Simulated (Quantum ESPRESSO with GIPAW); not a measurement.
# From a shielding tensor to span, skew and asymmetry: 17O in HfO2

A GIPAW calculation (PBEsol, plane-wave PAW, Quantum ESPRESSO with GIPAW in a patched development version; no macroscopic shape term) gives this shielding tensor, in ppm and Cartesian axes, for one O site of HfO2 (atom 3; bound to Hf4; site symmetry 2mm):

```
   -151.98        0.00        0.00
      0.00      -40.41        0.00
      0.00        0.00     -138.84
```

The cell is the P4_2/nmc form of a database entry, atoms relaxed, static and at 0 K, with no spin-orbit coupling beside its heavy atoms.

**Task.** Find the isotropic shielding, the principal values, span and skew, and the reduced anisotropy and asymmetry.

1. The isotropic value is a third of the trace: (-151.98 − 40.41 − 138.84) / 3 = -110.4 ppm.

2. Line positions depend to first order on the symmetric part alone, (σ + σᵀ)/2, which here differs from the tensor by rounding at most. Less the isotropic value it is

```
    -41.57        0.00        0.00
      0.00       70.00        0.00
      0.00        0.00      -28.43
```

3. For this traceless matrix D, let p = tr(D²)/6 = 1239 and q = det(D)/2 = 41364. With φ = arccos(q / p^(3/2)) / 3 = 6.19°, the eigenvalues are 2√p cos(φ + 120°·m): 70.0, -28.4 and -41.6. So σ11 = -152.0, σ22 = -138.8 and σ33 = -40.4 ppm.

4. Span Ω = σ33 − σ11 = 111.6 ppm. Skew κ = 3(σ_iso − σ22)/Ω = 0.76.

5. In the Haeberlen order, zz is the value farthest from σ_iso (-40.4), yy the nearest (-138.8). The reduced anisotropy is σ_zz − σ_iso = 70.0 ppm and η = (σ_yy − σ_xx)/(σ_zz − σ_iso) = 0.19.

6. From the shielding alone, a static powder pattern of a rigid site is 111.6 ppm wide, with its peak 98.4 ppm from the most shielded edge; the quadrupolar coupling of this nucleus reshapes it and can swamp it.

Wall times in the study that this comes from, which may hold more runs than are used here (PBEsol, HfO2, 6 atoms, k-mesh 5×5×4, cutoff 55 Ry), all on 4 MPI ranks of Arm Neoverse V2, shared host:

| program | run | wall time |
| --- | --- | --- |
| Quantum ESPRESSO | SCF | 28 s |
| Quantum ESPRESSO's gipaw.x | NMR shieldings | 93 s |

Each time is that of one step. Some steps read the files of earlier runs, which need not all be listed here.

[Banner, clock, file and message-heading lines were taken out of the pw.x and gipaw.x logs.]

[Logs are printed without paths, hosts, clocks, repeated set-up lines and the standing remarks that a program may print on its own settings, such as how far it seeks lower states.]

[Hosts, paths, dates, database ids (printed as entryN), source tags and the programs' standing remarks are cut or masked in the printed files.]

[This study's Quantum ESPRESSO runs used a patched development version (8.0dev).]
